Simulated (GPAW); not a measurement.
**How the form of the self-energy moves the gap of CaF2 (Fluorite)**

How much does the gap of CaF2 (Fluorite) depend on the approximation to the self-energy?

Program: GPAW 26.7.0. Level of theory: LDA and many-body steps on it, plane waves. Results are calculated unless marked as measured.

## Step 1: Starting point

The structure is cubic, space group Fm-3m (No. 225). The conventional cell has a = 5.462 Å, b = 5.462 Å, c = 5.462 Å, α = 90.00°, β = 90.00°, γ = 90.00°. Ca has 8 F at 2.37 Å nearest. Nearest to F lie 4 Ca at 2.37 Å. Farther neighbours and most contacts between anions are not listed.

Structure file:

```cif
data_structure
_symmetry_space_group_name_H-M 'Fm-3m'
_symmetry_Int_Tables_number 225
_cell_length_a 5.4620
_cell_length_b 5.4620
_cell_length_c 5.4620
_cell_angle_alpha 90.000
_cell_angle_beta 90.000
_cell_angle_gamma 90.000
_cell_volume 162.95
loop_
_atom_site_label
_atom_site_type_symbol
_atom_site_symmetry_multiplicity
_atom_site_Wyckoff_symbol
_atom_site_fract_x
_atom_site_fract_y
_atom_site_fract_z
_atom_site_occupancy
Ca1 Ca 4 a 0.00000 0.00000 0.00000 1
F1 F 8 c 0.25000 0.75000 0.75000 1
```

The cell and positions come from the Crystallography Open Database and are kept as given unless a step says otherwise.

## Step 2: Empty states on the mesh, 6×6×6 mesh, 224 bands

This step: GPAW 26.7.0; DFT, LDA, plane waves, PAW.

The sums over transitions need many empty states on a uniform mesh; this step solves for them.

Contents of run.py:

```python
import json
import numpy as np
from gpaw.mpi import world
from gpaw import GPAW

calc = GPAW('gs.gpw').fixed_density(kpts={'size': (6, 6, 6), 'gamma': True},
    parallel={'domain': 1, 'band': 1},
    txt='nscf.txt')
calc.diagonalize_full_hamiltonian(nbands=224)
calc.write('full.gpw', mode='all')
res = {}
kpts = calc.get_ibz_k_points()
res['kpts'] = kpts
res['eigenvalues'] = [calc.get_eigenvalues(kpt=k) for k in range(len(kpts))]
res['n_electrons'] = calc.get_number_of_electrons()

if world.rank == 0:
    with open('result.json', 'w') as f:
        json.dump(res, f, default=lambda x: x.tolist())
```

Run with:

```console
$ mpirun -n 12 gpaw python run.py
```

Numbers of over 12 decimals in the logs are rounded to 6 here.

Output:

```text
Diagonalizing LCAO Hamiltonian
Converting LCAO to pw mode
convergence criteria:
- Maximum integral of absolute [eigenst]ate change: 4e-08 eV^2 / valence electron
maximum number of iterations: 100

SCF iterations
|iter     |     time |      energy | eigst |  dens |
|iter:   1|  |             | +2.11 |       |
|iter:   2|  |             | +0.92 |       |
|iter:   3|  |             | +0.06 |       |
[...]
|iter:   8|  |             | -6.19 |       |
|iter:   9|  |             | -7.36 |       |
|iter:  10|  |             | -8.17c|       |
SCF steps: 10
  __  _  _
 | _ |_)|_||  |
 |__||  | ||/\| - 26.7.0

Input parameters:
  mode=PW(ecut=600.0),
  convergence={'density': 1e-06, 'bands': -3},
  gpts=array([24, 24, 24]),
  kpts=MonkhorstPack(size=(6, 6, 6), gamma=True),
  maxiter=100,
  nbands=19,
  occupations=Occupations(name='fermi-dirac', width=0.001, fixmagmom=False),
  parallel={'domain': 1, 'band': 1},
  xc=XC(name='LDA')
Matrix size: 1363x1363
# Writing to full.gpw (mode='all')
  [... matrices ...]

timing:  # [seconds]
  Total: 6.690  # ━━━━━━━━━━━━━━━━━━━━━━━━━━━━━━━━━━━━━━━━━━━━━━━━━━━━━━━━━━━
```

Wall time 11 s (12 MPI ranks of Arm Neoverse V1, shared host); peak memory 3.3 GiB; 2.2 min of CPU time.

This step gave:

```
gap                                                           : 6.897 eV
k of the valence top                                          : 0.5, 0.5, 0
k of the conduction bottom                                    : 0, 0, 0
least direct gap                                              : 7.159 eV
k points computed                                             : 16
lowest point of the top converged band, above the valence top : 166.8055 eV
```

On this mesh the gap is 6.897 eV.

## Step 3: G0W0, Godby-Needs plasmon pole

G0W0 replaces the xc potential by the self-energy, built once from these orbitals. Only a window of levels is corrected, while the sums run over the empty bands that the input names.

This step: G0W0 with a vertex from the rALDA kernel on LDA, plane waves, PAW.

Contents of run.py:

```python
import json
import numpy as np
from gpaw.mpi import world
from gpaw.response.g0w0 import G0W0

gw = G0W0('full.gpw',
    filename='gw',
    kpts=[0, 12],
    bands=(10, 14),
    ecut=175,
    nbands=214,
    integrate_gamma='WS',
    ppa=True,
    xc='rALDA',
    fxc_mode=None,
    fxc_modes=['GWP', 'GWS', 'GWG'],
    do_GW_too=True)
gw.calculate()
res = {mode: {k: v for k, v in r.items() if k != 'sigma_eskwn'}
       for mode, r in gw.all_results.items()}

if world.rank == 0:
    with open('result.json', 'w') as f:
        json.dump(res, f, default=lambda x: x.tolist())
```

Run with:

```console
$ mpirun -n 12 gpaw python run.py
```

Output:

```text
Using integrator: PointIntegrator
FrequencyGridDescriptor(from 0.000+0.000j to 0.000+27.211j eV, 2 points)
Nonperiodic BCs:  [False False False]
Using integrator: PointIntegrator
FrequencyGridDescriptor(from 0.000+0.000j to 0.000+27.211j eV, 2 points)
Nonperiodic BCs:  [False False False]
  ___  _ _ _
 |   || | | |
 | | || | | |
 |__ ||_____|
 |___|

BZ k-points: Symmetries present (total): 48

  [... matrices ...]
216 k-points: 6 x 6 x 6 Monkhorst-Pack grid + [1/12,1/12,1/12]
16 k-points in the irreducible part of the Brillouin zone
       k-points in crystal coordinates                weights
   0:     0.00000000    0.00000000    0.00000000          1/216
   1:     0.16666667    0.16666667    0.00000000          6/216
   2:     0.16666667    0.16666667    0.16666667          8/216
   3:     0.33333333    0.16666667    0.16666667         12/216
   4:     0.33333333    0.33333333   -0.33333333         12/216
   5:     0.33333333    0.33333333    0.00000000          6/216
   6:     0.33333333    0.33333333    0.16666667         24/216
   7:     0.33333333    0.33333333    0.33333333          8/216
   8:     0.50000000    0.33333333   -0.33333333         24/216
   9:     0.50000000    0.33333333   -0.16666667         12/216
          ...
  15:     0.50000000    0.50000000    0.50000000          4/216

Distributing spins, k-points and bands (1 x 2 x 4) over 12 processes
Number of blocks: 1

Quasi particle states:
k-points (IBZ indices): [0, 12]
Band range: (10, 14)
  [... matrices ...]
Computational parameters:
Plane wave cut-off: 175 eV
Number of bands: 214
Coulomb cutoff: None
Broadening: 0.1 eV

fxc modes: GW, GWG, GWP, GWS
Kernel: rALDA
Using Godby-Needs plasmon-pole approximation:
  Fitting energy: i*E0, E0 = 1.000 Hartree
Summing all q:

Calculating screened Coulomb potential
No Coulomb truncation
FrequencyGridDescriptor(from 0.000+0.000j to 0.000+27.211j eV, 2 points)
Removing empty qpoint cache files...

Calculating chi0 body with:
    Ground state adapter containing:
    Number of spins: 1
    Number of kpoints: 216
    Number of irreducible kpoints: 16
    Number of completely occupied states: 12
    Number of partially occupied states: 12
    Occupied states memory: 2.53125 M / cpu

    Linear response parametrization:
    q_c: [1.3877787807814457e-17, 1.3877787807814457e-17, 1.3877787807814457e-17]
    Number of frequency points: 2
    Planewave cutoff: 175.0
    Number of bands: 214
    Number of planewaves: 181
    Broadening (eta): 1e-06
    comm.size: 12
    kncomm.size: 12
    blockcomm.size: 1

    Memory estimate of potentially large arrays:
        chi0_wGG: 0.999786 M / cpu
Integrating chi0 body.

Symmetries of q_c:
    Direct symmetries (Uq -> q): 48
    Indirect symmetries (TUq -> q): 0
In total 48 allowed symmetries.

  [... matrices ...]
16 groups of equivalent kpoints. 92.592593% reduction.

Integral kind: response function
Integrating chi0 head and wings.

Symmetries of q_c:
    Direct symmetries (Uq -> q): 48
    Indirect symmetries (TUq -> q): 0
In total 48 allowed symmetries.

  [... matrices ...]
16 groups of equivalent kpoints. 92.592593% reduction.

Integral kind: response function wings
Calculating rALDA kernel at 175.0 eV cutoff
q point 0 complete
q point 1 complete
q point 2 complete
q point 3 complete
q point 4 complete
q point 5 complete
q point 6 complete
q point 7 complete
q point 8 complete
q point 9 complete
q point 10 complete
[... the further q-points ...]

Results:
f:      Occupation numbers
eps:     KS-eigenvalues [eV]
vxc:     KS vxc [eV]
exx:     Exact exchange [eV]
sigma:   Self-energies [eV]
dsigma:  Self-energy derivatives
Z:       Renormalization factors
qp:      QP-energies [eV]

k-point 0 (0): (0.000, 0.000, 0.000)                GWP
band       f     eps     vxc     exx   sigma  dsigma       Z      qp
                                                                  GWP
  10   1.000   0.282 -24.016 -31.394   5.190  -0.262   0.793  -1.452
  11   1.000   0.282 -24.016 -31.394   5.190  -0.262   0.793  -1.452
  12   0.000   7.441 -11.065  -6.091  -3.344  -0.137   0.880   8.875
  13   0.000   9.557 -16.195  -7.989  -4.174  -0.158   0.864  13.040
                                                                  GWS
  10   1.000   0.282 -24.016 -31.394   4.951  -0.229   0.813  -1.691
  11   1.000   0.282 -24.016 -31.394   4.951  -0.229   0.813  -1.691
[...]
GWG
[...]
GW
[...]
k-point 1 (12): (0.500, 0.500, 0.000)                GWP
band       f     eps     vxc     exx   sigma  dsigma       Z      qp
                                                                  GWP
[...]
GWS
[...]
GWG
[...]
GW
[...]
11   1.000   0.544 -24.455 -31.831   4.984  -0.246   0.802  -1.375
  12   0.000   8.420 -14.596  -8.038  -3.351  -0.148   0.871  11.213
  13   0.000   9.936 -17.548  -9.373  -3.965  -0.152   0.868  13.590
```

It took 8 min on 12 MPI ranks; peak memory 10 GiB.

This step gave:

- gap with the vertex in the polarisability: 10.01 eV
- gap with the vertex in the self-energy: 10.90 eV
- gap with the vertex in both: 10.57 eV
- G0W0 gap on the points computed: 10.38 eV
- least direct G0W0 gap on the computed points: 10.69 eV
- Z at the valence top: 0.8025
- Z at the conduction bottom: 0.8864
- starting gap on the mesh: 6.897 eV
- k of the valence top: 0.5, 0.5, 0
- k of the conduction bottom: 0, 0, 0

The gap on the mesh goes from 6.90 eV to 10.38 eV, a correction of +3.48 eV.

## Step 4: G0W0 with rALDA vertex

run.py: that of step 3 with these lines changed.

```diff
@@ -9,4 +9,4 @@
     bands=(10, 14),
-    ecut=175,
-    nbands=214,
+    ecut=105,
+    nbands=99,
     integrate_gamma='WS',
@@ -14,5 +14,3 @@
     xc='rALDA',
-    fxc_mode=None,
-    fxc_modes=['GWP', 'GWS', 'GWG'],
-    do_GW_too=True)
+    fxc_mode='GWG')
 gw.calculate()
```

Run with:

```console
$ mpirun -n 12 gpaw python run.py
```

Output:

```text
Using integrator: PointIntegrator
FrequencyGridDescriptor(from 0.000+0.000j to 0.000+27.211j eV, 2 points)
Nonperiodic BCs:  [False False False]
Using integrator: PointIntegrator
FrequencyGridDescriptor(from 0.000+0.000j to 0.000+27.211j eV, 2 points)
Nonperiodic BCs:  [False False False]
  ___  _ _ _
 |   || | | |
 | | || | | |
 |__ ||_____|
 |___|

BZ k-points: Symmetries present (total): 48

  [... matrices ...]
216 k-points: 6 x 6 x 6 Monkhorst-Pack grid + [1/12,1/12,1/12]
16 k-points in the irreducible part of the Brillouin zone
       k-points in crystal coordinates                weights
   0:     0.00000000    0.00000000    0.00000000          1/216
   1:     0.16666667    0.16666667    0.00000000          6/216
   2:     0.16666667    0.16666667    0.16666667          8/216
[...]
9:     0.50000000    0.33333333   -0.16666667         12/216
          ...
  15:     0.50000000    0.50000000    0.50000000          4/216

Distributing spins, k-points and bands (1 x 2 x 4) over 12 processes
Number of blocks: 1

Quasi particle states:
k-points (IBZ indices): [0, 12]
Band range: (10, 14)
  [... matrices ...]
Computational parameters:
Plane wave cut-off: 105 eV
Number of bands: 99
Coulomb cutoff: None
Broadening: 0.1 eV

fxc modes: GWG
Kernel: rALDA
Using Godby-Needs plasmon-pole approximation:
  Fitting energy: i*E0, E0 = 1.000 Hartree
Summing all q:

Calculating screened Coulomb potential
No Coulomb truncation
FrequencyGridDescriptor(from 0.000+0.000j to 0.000+27.211j eV, 2 points)
Removing empty qpoint cache files...

Calculating chi0 body with:
    Ground state adapter containing:
    Number of spins: 1
    Number of kpoints: 216
    Number of irreducible kpoints: 16
    Number of completely occupied states: 12
[...]
Linear response parametrization:
    q_c: [1.3877787807814457e-17, 1.3877787807814457e-17, 1.3877787807814457e-17]
    Number of frequency points: 2
    Planewave cutoff: 105.0
    Number of bands: 99
    Number of planewaves: 113
    Broadening (eta): 1e-06
    comm.size: 12
    kncomm.size: 12
    blockcomm.size: 1

    Memory estimate of potentially large arrays:
        chi0_wGG: 0.389679 M / cpu
Integrating chi0 body.

Symmetries of q_c:
    Direct symmetries (Uq -> q): 48
    Indirect symmetries (TUq -> q): 0
In total 48 allowed symmetries.

  [... matrices ...]
16 groups of equivalent kpoints. 92.592593% reduction.

Integral kind: response function
Integrating chi0 head and wings.

Symmetries of q_c:
    Direct symmetries (Uq -> q): 48
    Indirect symmetries (TUq -> q): 0
In total 48 allowed symmetries.

  [... matrices ...]
16 groups of equivalent kpoints. 92.592593% reduction.

Integral kind: response function wings
Calculating rALDA kernel at 105.0 eV cutoff
q point 0 complete
q point 1 complete
q point 2 complete
[...]
q point 9 complete
q point 10 complete
[... the further q-points ...]

Results:
f:      Occupation numbers
eps:     KS-eigenvalues [eV]
vxc:     KS vxc [eV]
exx:     Exact exchange [eV]
sigma:   Self-energies [eV]
dsigma:  Self-energy derivatives
Z:       Renormalization factors
qp:      QP-energies [eV]

k-point 0 (0): (0.000, 0.000, 0.000)                GWG
band       f     eps     vxc     exx   sigma  dsigma       Z      qp
                                                                  GWG
  10   1.000   0.282 -24.016 -31.394   5.320  -0.237   0.809  -1.381
  11   1.000   0.282 -24.016 -31.394   5.320  -0.237   0.809  -1.381
  12   0.000   7.441 -11.065  -6.091  -2.794  -0.113   0.898   9.399
[...]
k-point 1 (12): (0.500, 0.500, 0.000)                GWG
band       f     eps     vxc     exx   sigma  dsigma       Z      qp
                                                                  GWG
[...]
12   0.000   8.420 -14.596  -8.038  -2.947  -0.137   0.880  11.596
  13   0.000   9.936 -17.548  -9.373  -3.648  -0.145   0.873  13.890
```

It took 97 s on 12 MPI ranks; peak memory 6.3 GiB.

This step gave:

* quasiparticle gap on the points computed: 10.48 eV
* least direct quasiparticle gap on the computed points: 10.78 eV
* Z at the valence top: 0.8078
* Z at the conduction bottom: 0.8983
* starting gap on the mesh: 6.897 eV
* k of the valence top: 0.5, 0.5, 0
* k of the conduction bottom: 0, 0, 0

Against G0W0 in GPAW (6×6×6 mesh, 214 bands, screening to 175 eV, Godby-Needs plasmon pole), the gap moves by +0.097 eV.

## Step 5: The runs together

Times are wall times on 12 MPI ranks of Arm Neoverse V1, shared host, good to a factor of about two.

| run | mesh | bands | screening cutoff (eV) | DFT gap (eV) | gap on the mesh (eV) | direct (eV) | time |
| --- | --- | --- | --- | --- | --- | --- | --- |
| G0W0, Godby-Needs plasmon pole | 6×6×6 | 214 | 175 | 6.897 | 10.381 | 10.690 | 8 min |
| G0W0 with rALDA vertex | 6×6×6 | 99 | 105 | 6.897 | 10.478 | 10.781 | 97 s |

## Step 6: What came out

| Item | Value |
| --- | --- |
| G0W0, Godby-Needs plasmon pole | 10.381 eV |
| G0W0 with rALDA vertex | 10.478 eV |
| known limits | not at the basis limit |

G0W0 with rALDA vertex: +0.097 eV against G0W0, Godby-Needs plasmon pole, at other bands or cutoff, so not like for like. With the rALDA kernel as a vertex the gap is 10.01 eV (in the polarisability), 10.90 eV (in the self-energy) and 10.57 eV (in both), against 10.38 eV without. Bands and cutoff are finite, so the gap is not at the basis limit. The miss can reach some tenths of an eV and take either sign; the mesh is an error of its own. These stock PAW sets were not made for GW. In the G0W0 runs levels were corrected at 2 k points alone, so a gap called «on the mesh» is the least over those, and an edge elsewhere would be missed.

[Paths, hosts, dates, memory and timing lines, banners, echoed tables and standing remarks are left out of the program output.]

[Logs are printed without paths, hosts, clocks, repeated set-up lines and the standing remarks that a program may print on its own settings, such as how far it seeks lower states.]

[Runs of the session that timed out or met a known fault of the program may be left out.]

[Hosts, paths, dates, database ids (printed as entryN), source tags and the programs' standing remarks are cut or masked in the printed files.]
